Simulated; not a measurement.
In doubt: masses and optical values from hybrid runs of this build are listed as unsure, which bears on the screening that GW takes from such a start; one-shot GW on d or f shells is unsure, so the values of those runs are not to be relied on.

Rows from a G0W0 calculation on Cs2AgSbBr6 (Fm-3m) (G0W0 on PBE0, plane waves, PAW; 4×4×4 mesh, 1536 empty bands, screening to 150 eV, hard PAW files), in eV. Spin-orbit coupling is left out.

| row | k | band | start | Σx | Σc at the solution | Vxc |
| --- | --- | --- | --- | --- | --- | --- |
| A | (0.000, 0.000, -0.500) | c2 | 9.081 | -11.671 | -3.473 | -15.147 |
| B | (0.000, 0.000, -0.500) | v2 | 2.678 | -21.439 | 2.212 | -18.852 |
| C | (0.000, 0.000, -0.500) | v1 | 3.294 | -18.139 | 0.906 | -16.903 |
| D | (0.000, -0.500, -0.500) | v1 | 4.444 | -21.788 | 1.112 | -20.452 |
| E | (0.000, -0.500, -0.500) | c1 | 8.227 | -9.988 | -3.381 | -13.349 |
| F | (0.000, 0.000, -0.500) | c1 | 6.720 | -9.330 | -3.235 | -12.511 |

Work out each quasiparticle level and how far it moved.

The quasiparticle equation reads E = start + Σx + Σc(E) − Vxc.

| row | E (eV) | shift (eV) |
| --- | --- | --- |
| A | 9.084 | +0.002 |
| B | 2.302 | −0.376 |
| C | 2.964 | −0.330 |
| D | 4.220 | −0.224 |
| E | 8.207 | −0.020 |
| F | 6.666 | −0.054 |

The gap over the computed points goes from 2.28 eV to 2.45 eV.

Limits: not at the basis limit; d shell near the gap, gap tends to lie low; no spin-orbit coupling.

Run time: 5.6 min on 1 × NVIDIA GB200 (shared by up to 2 runs) with 16 threads of Arm Neoverse V2, shared host (G0W0, PBE0, Cs2AgSbBr6, 10 atoms, k-mesh 4×4×4, cutoff 680 eV, 1536 empty bands, screening cutoff 150 eV, contour deformation).

[Runs of the session that timed out or met a known fault of the program may be left out.]

[Cells called generated may have been cut or substituted from an entry of the Crystallography Open Database or the Materials Project.]

[Hosts, paths, dates, database ids (printed as entryN), source tags and the programs' standing remarks are cut or masked in the printed files.]
